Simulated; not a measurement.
**FeAsS (P2_1/c): Sb_S, q = 0**

One charge state (0) of a substitutional impurity in FeAsS (P2_1/c), run in a cell of 24 host atoms with 1 S taken out and 1 Sb put in.

Method: plane-wave PAW DFT, LDA; relaxation and single points of a defect supercell.

### Step 1. Set-up

The cell holds 24 atoms: 8 Fe, 8 As, 7 S and 1 Sb. Its edges and angles: a = 7.907 Å, b = 6.275 Å, c = 7.890 Å, α = 66.7°, β = 72.5°, γ = 66.5°. It derives from FeAsS (space group P2_1/c). Nearest the centre at fractional (0.519, 0.804, 0.347): Sb24 at 0.00 Å, Fe6 at 2.14 Å, Fe8 at 2.15 Å, Fe1 at 2.16 Å, As11 at 2.37 Å, As9 at 2.98 Å, As14 at 3.01 Å, S20 at 3.10 Å.

The host's dielectric constants go in as inputs: principal values (21.95, 22.17, 24.24) for the electrons alone, principal values (32.80, 34.47, 35.91) with the ions, computed on the host (DFPT, PBEsol, on the LDA cell), and a cell off the functional's own equilibrium shifts the ionic part.

The cell's shortest repeat is 6.3 Å.

The total moment is held at 1 μB.

### Step 2. Geometry, LDA

Each atom starts 0.03 Å or so off its site in a random direction. Forces are taken at one point at (¼, ¼, ¼). The electron count is odd, so at least one spin is unpaired; this run locks the moment at 1 μB.

q0_M1.relax/input.yaml reads:

```yaml
crystal:
  lattice:
    - [-2.10569692, 5.54420288, 5.22958476]
    - [3.50863805, 0.0, 5.20205048]
    - [5.61433497, 5.54420288, -0.02753428]
  atoms:
    - { symbol: Fe, position: [0.2501495, 0.95264154, 0.2591486] }
    - { symbol: Fe, position: [0.7501495, 0.45264154, 0.7591486] }
    - { symbol: Fe, position: [0.2498505, 0.54735846, 0.2408514] }
    - { symbol: Fe, position: [0.7498505, 0.04735846, 0.7408514] }
    - { symbol: Fe, position: [0.2591486, 0.03806037, 0.7501495] }
    - { symbol: Fe, position: [0.7591486, 0.53806037, 0.2501495] }
    - { symbol: Fe, position: [0.2408514, 0.46193963, 0.7498505] }
    - { symbol: Fe, position: [0.7408514, 0.96193963, 0.2498505] }
    - { symbol: As, position: [0.17922866, 0.19283249, 0.45363353] }
    - { symbol: As, position: [0.67922866, 0.69283249, 0.95363353] }
    - { symbol: As, position: [0.45363353, 0.67430532, 0.67922866] }
    - { symbol: As, position: [0.95363353, 0.17430532, 0.17922866] }
    - { symbol: As, position: [0.04636647, 0.82569468, 0.82077134] }
    - { symbol: As, position: [0.54636647, 0.32569468, 0.32077134] }
    - { symbol: As, position: [0.32077134, 0.30716751, 0.04636647] }
    - { symbol: As, position: [0.82077134, 0.80716751, 0.54636647] }
    - { symbol: S, position: [0.4812877, 0.19573377, 0.65262121] }
    - { symbol: S, position: [0.9812877, 0.69573377, 0.15262121] }
    - { symbol: S, position: [0.15262121, 0.67035732, 0.4812877] }
    - { symbol: S, position: [0.65262121, 0.17035732, 0.9812877] }
    - { symbol: S, position: [0.34737879, 0.82964268, 0.0187123] }
    - { symbol: S, position: [0.84737879, 0.32964268, 0.5187123] }
    - { symbol: S, position: [0.0187123, 0.30426623, 0.84737879] }
    - { symbol: S, position: [0.5187123, 0.80426623, 0.34737879] }
  supercell: [1, 1, 1]
  defects: [{ substitution: { at: 23, symbol: Sb } }]
basis:
  ecutwfc: 420
  xc_grid: 2
hamiltonian:
  xc: lda
  pseudopotentials: { kind: paw, paw: { folder: soft_1 }, xc_functional: pbe }
kpoints:
  mp_grid: { grid: [1, 1, 1], shift: [0.25, 0.25, 0.25] }
magnetization:
  spin_polarized: true
  initial_magnetization: 1
  spin_locking: { lock_magnetization: hard }
scf:
  occupations: { method: fixed }
  max_iter: 60
output:
  forces: true
  charged_corrections:
    epsilon: [[21.97, 0.0, -0.06], [0.0, 24.24, 0.0], [-0.06, 0.0, 22.15]]
    static_epsilon: [[32.93, 0.0, -0.44], [0.0, 35.91, 0.0], [-0.44, 0.0, 34.34]]
relax:
  f_tol: 0.02
  max_steps: 80
  random_displacement: { amplitude: 0.03, seed: 2249 }
checkpoint:
  write: "../q0_M1.relax.run"
  compress: false
  write_wavefunctions: true
  write_every: 100000
```

On the command line:

```sh
dft run input.yaml --threads 4 --pin off --max-ram 15073MiB --backend cpu --events-out ev --progress --plain --runs-dir out
```

Numbers of over 12 decimals in the logs are rounded to 6 here.

The log of the run:

```text
[... repeated set-up lines and file paths are left out, and long positions are rounded to six places ...]
Engine: dft, aarch64-unknown-linux-gnu
Pseudopotentials: kind: paw
Pseudopotential: Fe, paw, valence charge 16, recommended cutoff 420 eV (normal), soft_1/Fe.paw
Pseudopotential: As, paw, valence charge 15, recommended cutoff 420 eV (normal), soft_1/As.paw
Pseudopotential: S, paw, valence charge 6, recommended cutoff 420 eV (normal), soft_1/S.paw
Pseudopotential: Sb, paw, valence charge 15, recommended cutoff 420 eV (normal), soft_1/Sb.paw
Functional definition: SPW92
  exchange = slater_x
  correlation = pw_c
Crystal: 24 atoms, lattice volume = 324.920 Å³
Basis set: ecut = 420 eV, 6375 PW (Γ), exchange–correlation on 108×90×108 points (8 copies of the dense FFT grid, shifted against one another)
Bands: 184, of which v1, the nominal top of the filled ones, is band 153 counted from 1 (152 counted from 0)
Symmetry: 1 space group operations
k-points: 1
Non-local potential: Fe, projectors of the file, l = 0: 3, l = 1: 2, l = 2: 3, l = 3: 1
Non-local potential: As, projectors of the file, l = 0: 2, l = 1: 2, l = 2: 3, l = 3: 1
Non-local potential: S, projectors of the file, l = 0: 2, l = 1: 2, l = 2: 1
Non-local potential: Sb, projectors of the file, l = 0: 2, l = 1: 2, l = 2: 2, l = 3: 1
PAW form: soft (Blöchl's): semilocal exchange-correlation on the pseudo side does not see the compensation charge
PAW frozen core: Fe, regenerated for the run's functional, and the local potential with it (the file was generated under x = pbe(κ = 0.804, μ = 0.219515), c = pbe(β = 0.066725))
PAW frozen core: As, regenerated for the run's functional, and the local potential with it (the file was generated under x = pbe(κ = 0.804, μ = 0.219515), c = pbe(β = 0.066725))
PAW frozen core: S, regenerated for the run's functional, and the local potential with it (the file was generated under x = pbe(κ = 0.804, μ = 0.219515), c = pbe(β = 0.066725))
PAW frozen core: Sb, regenerated for the run's functional, and the local potential with it (the file was generated under x = pbe(κ = 0.804, μ = 0.219515), c = pbe(β = 0.066725))
PAW one-centre angular grid: Fe, 590 points (default); XC on 64 Gauss nodes
PAW one-centre angular grid: As, 590 points (default); XC on 64 Gauss nodes
PAW one-centre angular grid: S, 110 points (default); XC on 64 Gauss nodes
PAW one-centre angular grid: Sb, 590 points (default); XC on 64 Gauss nodes
Initial density: superposition of atomic densities (chi_scale 0.1, normalization cell, long waves kept (reshape's long-wave potential 0.09 eV rms))
Starting moments: Σ|m| = 1 μB on 24 of 24 sites
Initial wavefunctions: pseudopotential atomic-orbital guess
Functional: x = slater, c = lda
SCF iter   1: F=—  HF=-86005.642334 eV  |F-HF|=—  |Δ(HF+E_count)|=         —  Δρ=9.34e-2 (↑9.25e-2 ↓9.34e-2)  dr2=1.61e2  dr2_m=3.40e-2  M=1.000 μB ∫|m|=1.005 μB  β_m=0.30  ethr=3.10e-3  ⟨swp⟩=5.0  Hψ=1126  notcnv=0  defer=48
preconditioner: auto → Resta (q_TF=auto, 2.700 Å⁻¹)  ε∞=10.0  [insulator: Δε(μ)=0.157 eV  Ē_g=8.428 eV  n_scr=114 (ndim 8)  ℏωp=25.3 eV  f_vac=0.000  ε∞_Penn≈10.0]
spin=Collinear: Resta preconditioning applied to the charge; magnetization (m = ρ↑ − ρ↓) channel mixes plain (no charge-response kernel on spin).
SCF iter   2: F=—  HF=-85993.229589 eV  |F-HF|=—  |Δ(HF+E_count)|=    1.24e1  Δρ=7.47e-2 (↑6.72e-2 ↓7.47e-2)  dr2=4.43e1  dr2_m=1.05e-1  M=1.000 μB ∫|m|=1.011 μB  β_m=0.25  ethr=3.10e-3  ⟨swp⟩=4.0  Hψ=788  notcnv=0  defer=55
SCF iter   3: F=—  HF=-85987.826930 eV  |F-HF|=—  |Δ(HF+E_count)|=    5.40e0  Δρ=2.91e-2 (↑2.64e-2 ↓2.91e-2)  dr2=1.54e1  dr2_m=6.39e-2  M=1.000 μB ∫|m|=1.014 μB  β_m=0.40  ethr=3.10e-3  ⟨swp⟩=3.0  Hψ=727  notcnv=0  defer=50
SCF iter   4: F=—  HF=-85986.727824 eV  |F-HF|=—  |Δ(HF+E_count)|=    1.10e0  Δρ=4.48e-2 (↑4.12e-2 ↓4.48e-2)  dr2=3.07e1  dr2_m=3.41e-2  M=1.000 μB ∫|m|=1.028 μB  β_m=0.33  ethr=3.10e-3  ⟨swp⟩=3.0  Hψ=1047  notcnv=0  defer=54
SCF iter   5: F=—  HF=-85984.113532 eV  |F-HF|=—  |Δ(HF+E_count)|=    2.61e0  Δρ=1.36e-2 (↑8.94e-3 ↓1.36e-2)  dr2=2.03e0  dr2_m=3.42e-2  M=1.000 μB ∫|m|=1.062 μB  β_m=0.37  ethr=3.10e-3  ⟨swp⟩=3.0  Hψ=470  notcnv=0  defer=53
SCF iter   6: F=—  HF=-85984.206552 eV  |F-HF|=—  |Δ(HF+E_count)|=   9.30e-2  Δρ=1.93e-2 (↑1.64e-2 ↓1.93e-2)  dr2=4.98e0  dr2_m=1.37e-2  M=1.000 μB ∫|m|=1.086 μB  β_m=0.29  ethr=6.66e-4  ⟨swp⟩=2.0  Hψ=439  notcnv=0  defer=56  recentre
SCF iter   7: F=—  HF=-85984.005390 eV  |F-HF|=—  |Δ(HF+E_count)|=   2.01e-1  Δρ=6.75e-3 (↑4.58e-3 ↓6.75e-3)  dr2=4.61e-1  dr2_m=7.98e-3  M=1.000 μB ∫|m|=1.099 μB  β_m=0.34  ethr=6.66e-4  ⟨swp⟩=3.0  Hψ=405  notcnv=0  defer=59
SCF iter   8: F=—  HF=-85983.983643 eV  |F-HF|=—  |Δ(HF+E_count)|=   2.17e-2  Δρ=6.80e-3 (↑5.88e-3 ↓6.80e-3)  dr2=6.03e-1  dr2_m=2.04e-3  M=1.000 μB ∫|m|=1.137 μB  β_m=0.23  ethr=1.51e-4  ⟨swp⟩=3.0  Hψ=436  notcnv=0  defer=59
SCF iter   9: F=—  HF=-85983.954498 eV  |F-HF|=—  |Δ(HF+E_count)|=   2.91e-2  Δρ=1.39e-3 (↑1.39e-3 ↓1.04e-3)  dr2=1.44e-2  dr2_m=9.21e-4  M=1.000 μB ∫|m|=1.144 μB  β_m=0.39  ethr=1.51e-4  ⟨swp⟩=2.5  Hψ=393  notcnv=0  defer=59
SCF iter  10: F=—  HF=-85983.956191 eV  |F-HF|=—  |Δ(HF+E_count)|=   1.69e-3  Δρ=2.24e-3 (↑1.76e-3 ↓2.24e-3)  dr2=5.89e-2  dr2_m=5.65e-4  M=1.000 μB ∫|m|=1.158 μB  β_m=0.39  ethr=4.73e-6  ⟨swp⟩=3.0  Hψ=547  notcnv=0  defer=59
SCF iter  11: F=—  HF=-85983.955788 eV  |F-HF|=—  |Δ(HF+E_count)|=   4.03e-4  Δρ=1.68e-3 (↑1.50e-3 ↓1.68e-3)  dr2=3.52e-2  dr2_m=3.35e-4  M=1.000 μB ∫|m|=1.167 μB  β_m=0.32  ethr=4.73e-6  ⟨swp⟩=3.0  Hψ=640  notcnv=0  defer=59
SCF iter  12: F=—  HF=-85983.954969 eV  |F-HF|=—  |Δ(HF+E_count)|=   8.19e-4  Δρ=6.99e-4 (↑5.28e-4 ↓6.99e-4)  dr2=4.72e-3  dr2_m=1.88e-4  M=1.000 μB ∫|m|=1.172 μB  β_m=0.28  ethr=4.73e-6  ⟨swp⟩=2.5  Hψ=449  notcnv=0  defer=59
SCF iter  13: F=—  HF=-85983.954998 eV  |F-HF|=—  |Δ(HF+E_count)|=   2.84e-5  Δρ=3.64e-4 (↑3.64e-4 ↓3.57e-4)  dr2=1.22e-3  dr2_m=9.11e-5  M=1.000 μB ∫|m|=1.178 μB  β_m=0.33  ethr=1.55e-6  ⟨swp⟩=2.0  Hψ=417  notcnv=0  defer=59
SCF iter  14: F=—  HF=-85983.955001 eV  |F-HF|=—  |Δ(HF+E_count)|=   3.63e-6  Δρ=4.47e-4 (↑3.89e-4 ↓4.47e-4)  dr2=2.26e-3  dr2_m=5.23e-5  M=1.000 μB ∫|m|=1.181 μB  β_m=0.27  ethr=3.99e-7  ⟨swp⟩=2.0  Hψ=425  notcnv=0  defer=59
SCF iter  15: F=—  HF=-85983.954914 eV  |F-HF|=—  |Δ(HF+E_count)|=   8.72e-5  Δρ=3.22e-4 (↑2.12e-4 ↓3.22e-4)  dr2=1.02e-3  dr2_m=4.62e-5  M=1.000 μB ∫|m|=1.185 μB  β_m=0.24  ethr=3.99e-7  ⟨swp⟩=2.0  Hψ=423  notcnv=0  defer=59
[...]
SCF iter   8: F=—  HF=-85985.832694 eV  |F-HF|=—  |Δ(HF+E_count)|=   1.72e-7  Δρ=8.14e-6 (↑8.14e-6 ↓8.14e-6)  dr2=4.39e-7  dr2_m=6.98e-8  M=1.000 μB ∫|m|=1.153 μB  β_m=0.31  ethr=1.43e-9  ⟨swp⟩=2.0  Hψ=381  notcnv=0  defer=50
SCF iter   9: F=—  HF=-85985.832694 eV  |F-HF|=—  |Δ(HF+E_count)|=   3.85e-8  Δρ=5.67e-6 (↑5.20e-6 ↓5.67e-6)  dr2=1.20e-7  dr2_m=4.55e-8  M=1.000 μB ∫|m|=1.153 μB  β_m=0.58  ethr=1.44e-10  ⟨swp⟩=2.0  Hψ=385  notcnv=0  defer=50
SCF iter  10: F=—  HF=-85985.832694 eV  |F-HF|=—  |Δ(HF+E_count)|=   1.06e-7  Δρ=1.28e-5 (↑1.28e-5 ↓1.28e-5)  dr2=2.62e-6  dr2_m=1.23e-8  M=1.000 μB ∫|m|=1.153 μB  β_m=0.39  ethr=3.28e-11  ⟨swp⟩=4.5  Hψ=1288  notcnv=0  recentre
iter 11 did not close the SCF: its close was put off for a magnetic moment that had not settled (scf_convergence_deferred on its scf_iter line)
SCF iter  11: F=-85985.832694 eV  HF=-85985.832694 eV  |F-HF|=7.12e-8  |Δ(HF+E_count)|=   1.11e-7  Δρ=3.79e-6 (↑1.83e-6 ↓3.79e-6)  dr2=7.81e-8  dr2_m=1.04e-8  M=1.000 μB ∫|m|=1.153 μB  β_m=0.49  ethr=3.28e-11  ⟨swp⟩=2.0  Hψ=1209  notcnv=0
SCF iter  12: F=—  HF=-85985.832694 eV  |F-HF|=—  |Δ(HF+E_count)|=   1.56e-8  Δρ=5.10e-6 (↑4.64e-6 ↓5.10e-6)  dr2=3.60e-7  dr2_m=4.76e-9  M=1.000 μB ∫|m|=1.152 μB  β_m=0.35  ethr=2.56e-11  ⟨swp⟩=2.0  Hψ=488  notcnv=0  defer=50  recentre
iter 13 did not close the SCF: its close was put off for a magnetic moment that had not settled (scf_convergence_deferred on its scf_iter line)
SCF iter  13: F=-85985.832694 eV  HF=-85985.832694 eV  |F-HF|=3.45e-8  |Δ(HF+E_count)|=   1.40e-8  Δρ=2.24e-6 (↑1.65e-6 ↓2.24e-6)  dr2=3.67e-8  dr2_m=3.37e-9  M=1.000 μB ∫|m|=1.152 μB  β_m=0.38  ethr=2.56e-11  ⟨swp⟩=2.0  Hψ=1059  notcnv=0
iter 14 did not close the SCF: its close was put off for a magnetic moment that had not settled (scf_convergence_deferred on its scf_iter line)
SCF iter  14: F=-85985.832694 eV  HF=-85985.832694 eV  |F-HF|=4.85e-8  |Δ(HF+E_count)|=   1.43e-9  Δρ=2.20e-6 (↑1.60e-6 ↓2.20e-6)  dr2=5.02e-8  dr2_m=1.33e-9  M=1.000 μB ∫|m|=1.152 μB  β_m=0.33  ethr=1.20e-11  ⟨swp⟩=2.0  Hψ=829  notcnv=0
SCF iter  15: F=-85985.832694 eV  HF=-85985.832694 eV  |F-HF|=7.92e-9  |Δ(HF+E_count)|=   1.64e-9  Δρ=1.03e-6 (↑1.03e-6 ↓8.19e-7)  dr2=8.58e-9  dr2_m=3.91e-10  M=1.000 μB ∫|m|=1.152 μB  ethr=1.20e-11  ⟨swp⟩=2.0  Hψ=767  notcnv=0
SCF 6 converged in 15 iterations: F = -85985.832694 eV  dr2 = 8.58e-9
relax step   6: F+E_penalty+E_count = -85985.83269436 eV  Δ(F+E_penalty+E_count) = -3.438e-4 eV  max|allowed force component| = 1.320e-2 eV/Å  Δτ_max = 0.0032 Å  (15 SCF iters, accepted)
NSCF: frozen V_eff on 1 k-points
the band table was solved once a step of the walk had ended and its energy, with any forces and stress, was formed, with the checks that follow a solve (1550 applications of the Hamiltonian). They found nothing against the state; [...]
SCF converged after 15 iterations
Stability checked in part: among states of this total moment the steps that led to this state did not find it unstable. No probe was made; neither looks for a lower state of another moment (fixed_total_moment; see scf.lower_state_search)
Magnetization: 1.0000 μB (153.0000 up, 152.0000 down)
Absolute magnetization: 1.1720 μB (∫|ρ↑−ρ↓|, with the PAW one-centre terms)
Spin contamination: 0.0067 ħ² per cell (⟨S²⟩ above its minimum at these occupations)
Per-site moments (μB) at R_I (Å): [(0.272980, 0.862331), (0.093716, 0.882268), (0.081110, 0.881860), [... 21 left out ...]
Free energy (F): -85985.832694 eV
Harris-Foulkes:  -85985.832694 eV  (|F-HF|=7.92e-9)
Internal energy: -85985.832694 eV  (E = F + TS)
E sigma→0 (E₀):  -85985.832694 eV
Fermi energy:    14.663192 (↑ 14.663192, ↓ 14.546276) eV
--- Per-component energies (eV) ---
  E_band       = -3274.790173
  E_kinetic    = 4444.940714
  E_local      = -37053.011735  (includes V_loc(G=0)·N_el)
  E_nonlocal   = -128.221470
  E_hartree    = 17956.427550
  E_xc         = -2202.906626
  E_vxc        = -2459.229215  (∫ρ·V_xc dr)
  E_paw        = -34467.438950  (= ΣΔE_a)
  E_vpaw       = -3992.123660  (= ΣTr[D̂ρ^β])
  E_aug_tail   = -0.007419  (compensation charges beyond the density's cutoff)
  E_ewald      = -34557.060077
  E_core_change = 21.445317  (= ΣΔE_core)
  E_smearing   = -0.000000  (= −TS)
  E_closure    = -0.000000  (closes the sum)
  Σ components = -85985.832694   (vs F -85985.832694, Δ=0.00e0)
--- Forces (eV/Å), atoms counted from 1 ---
  atom   1  Fe    -0.00490231     0.00610964    -0.00301361
  atom   2  Fe    -0.00454167     0.00241002    -0.00234936
  atom   3  Fe     0.00509131     0.00146431     0.00430397
  atom   4  Fe    -0.00204880     0.00296118    -0.00615064
  atom   5  Fe    -0.00012246     0.00475727    -0.00294442
  atom   6  Fe    -0.00833332     0.00036232     0.00041758
  atom   7  Fe    -0.00229332     0.00068071     0.00400133
  atom   8  Fe     0.00558900    -0.00454715    -0.00509382
  atom   9  As     0.01117563    -0.00377573     0.00485043
  atom  10  As     0.00118232    -0.00406275     0.00523422
  atom  11  As    -0.01161152     0.00722240     0.00778788
  atom  12  As    -0.00171456     0.00234311    -0.00036170
  atom  13  As     0.00965263    -0.00562625    -0.00370008
  atom  14  As     0.00565859     0.00442661     0.00561376
  atom  15  As    -0.00327857     0.00407522    -0.00418897
  atom  16  As    -0.00191005    -0.00923440    -0.00167370
  atom  17  S     -0.00348959     0.00096857    -0.00521515
  atom  18  S     -0.00114260     0.00053373    -0.00844802
  atom  19  S     -0.00032804    -0.01320514    -0.00930684
  atom  20  S      0.00235491     0.00249829    -0.00198840
  atom  21  S      0.00195675     0.00488791     0.00441717
  atom  22  S      0.00034454    -0.01000058     0.00847346
  atom  23  S      0.00358645    -0.00101810     0.00293456
  atom  24  Sb    -0.00087206     0.00575738     0.00640255
  max |Σ_I F_I| component: 1.14e-5 eV/Å
--- Band table (eV) ---
  k-point 0 ↑: bands = ["-71.3315", "-71.2618", "-71.2587", "-71.2493", [... 176 left out ...] "20.4484", "21.2886", "21.7163", "21.8519"]
  k-point 0 ↓: bands = ["-71.1984", "-71.1743", "-71.1675", "-71.1565", [... 176 left out ...] "20.4787", "21.3140", "21.7344", "21.8714"]
--- Relaxed structure (6 steps of the walk, 6 accepted, 0 SCFs on fresh bases) ---
  F+E_penalty+E_count = -85985.83269436 eV   max|allowed force component| = 1.320e-2 eV/Å
  atoms:
    - { symbol: Fe, position: [0.229905, 0.954087, 0.255986] }
    - { symbol: Fe, position: [0.749836, 0.450824, 0.760652] }
    - { symbol: Fe, position: [0.252821, 0.544400, 0.238941] }
    - { symbol: Fe, position: [0.751103, 0.048156, 0.737922] }
    - { symbol: Fe, position: [0.256551, 0.039891, 0.752312] }
    - { symbol: Fe, position: [0.771540, 0.527152, 0.241460] }
    - { symbol: Fe, position: [0.241964, 0.459266, 0.751359] }
    - { symbol: Fe, position: [0.760209, 0.969719, 0.240973] }
    - { symbol: As, position: [0.172698, 0.190188, 0.455303] }
    - { symbol: As, position: [0.680908, 0.690671, 0.954106] }
    - { symbol: As, position: [0.447196, 0.657354, 0.709482] }
    - { symbol: As, position: [0.953423, 0.182505, 0.170896] }
    - { symbol: As, position: [0.047820, 0.830037, 0.818119] }
    - { symbol: As, position: [0.548777, 0.332181, 0.319151] }
    - { symbol: As, position: [0.321245, 0.305044, 0.047117] }
    - { symbol: As, position: [0.825237, 0.810113, 0.542487] }
    - { symbol: S, position: [0.483595, 0.188626, 0.650408] }
    - { symbol: S, position: [0.987788, 0.689005, 0.145540] }
    - { symbol: S, position: [0.152658, 0.659851, 0.482484] }
    - { symbol: S, position: [0.657848, 0.162199, 0.981819] }
    - { symbol: S, position: [0.346599, 0.837499, 0.019545] }
    - { symbol: S, position: [0.845371, 0.337973, 0.515968] }
    - { symbol: S, position: [0.016806, 0.313919, 0.845863] }
    - { symbol: Sb, position: [0.509600, 0.817241, 0.365193] }
```

Wall time 1.8 min (4 threads of Arm Neoverse N1, shared host); peak memory 1 GiB.

The steps of the relaxation:

| step | energy less that of the first step (eV) | largest force component (eV/Å) |
| --- | --- | --- |
| 1 | 0.0000 | 5.3259 |
| 2 | -1.7537 | 0.7951 |
| 3 | -1.8586 | 0.2577 |
| 4 | -1.8665 | 0.2471 |
| 5 | -1.8775 | 0.0284 |
| 6 | -1.8778 | 0.0132 |

The atoms that moved most (Å, from the sites as typed, ahead of the random displacement, the mean shift of all atoms taken out):

| atom | dx | dy | dz | length |
| --- | --- | --- | --- | --- |
| As11 | 0.125 | 0.129 | -0.125 | 0.218 |
| Sb24 | 0.165 | 0.045 | 0.017 | 0.172 |
| Fe1 | 0.031 | -0.133 | -0.100 | 0.169 |
| Fe8 | -0.063 | 0.055 | 0.140 | 0.163 |
| Fe6 | -0.113 | 0.017 | 0.006 | 0.114 |
| S18 | -0.076 | -0.007 | -0.003 | 0.077 |
| As12 | -0.017 | -0.051 | 0.040 | 0.067 |
| S19 | -0.030 | 0.003 | -0.057 | 0.064 |

The relaxed structure:

```xyz
24
Lattice="-2.1057 5.5442 5.2296 3.5086 0.0000 5.2021 5.6143 5.5442 -0.0275" Properties=species:S:1:pos:R:3 pbc="T T T"
Fe    4.3006    2.6939    6.1585
Fe    4.2734    8.3745    6.2456
Fe    2.7192    2.7264    4.1476
Fe    2.7303    8.2555    4.1581
Fe    3.8235    5.5933    1.5285
Fe    1.5806    5.6163    6.7705
Fe    5.3203    5.5072    3.6338
Fe    3.1545    5.5508    9.0135
As    2.8599    3.4818    1.8800
As    6.3462    9.0649    7.1275
As    5.3480    6.4129    5.7387
As   -0.4078    6.2335    5.9307
As    7.4048    4.8009    4.5454
As    1.8018    4.8120    4.5891
As    0.6584    2.0423    3.2655
As    4.1504    7.5829    8.5150
S     3.2951    6.2871    3.4923
S     1.1546    6.2834    8.7460
S     4.7026    3.5214    4.2176
S     4.6961    9.0906    4.2570
S     2.3184    2.0300    6.1687
S     2.3025    7.5475    6.1649
S     5.8150    4.7828    1.6976
Sb    3.8447    4.8500    6.9063
```

The largest force component ends at 0.0132 eV/Å, within the tolerance of 0.02 eV/Å. The energy fell by 1.88 eV, counted from the randomly displaced start.

Neighbours of Sb24 at the end:

| atom | distance (Å) |
| --- | --- |
| Fe8 | 2.325 |
| Fe1 | 2.327 |
| Fe6 | 2.394 |
| As11 | 2.463 |
| As9 | 2.876 |
| As14 | 3.089 |
| S19 | 3.119 |
| S20 | 3.151 |
| As16 | 3.186 |
| S22 | 3.194 |

(Part 1 of 2 ends here.)

[Logs are printed without paths, hosts, clocks, repeated set-up lines and the standing remarks that a program may print on its own settings, such as how far it seeks lower states.]

[Hosts, paths, dates, database ids (printed as entryN), source tags and the programs' standing remarks are cut or masked in the printed files.]

[A defect's name tells the site on which it was built; relaxed atoms can leave that site.]

[For some hosts the program warned that the k-mesh of the response run may be too coarse for force constants and the static dielectric constant; such warnings are not shown here.]
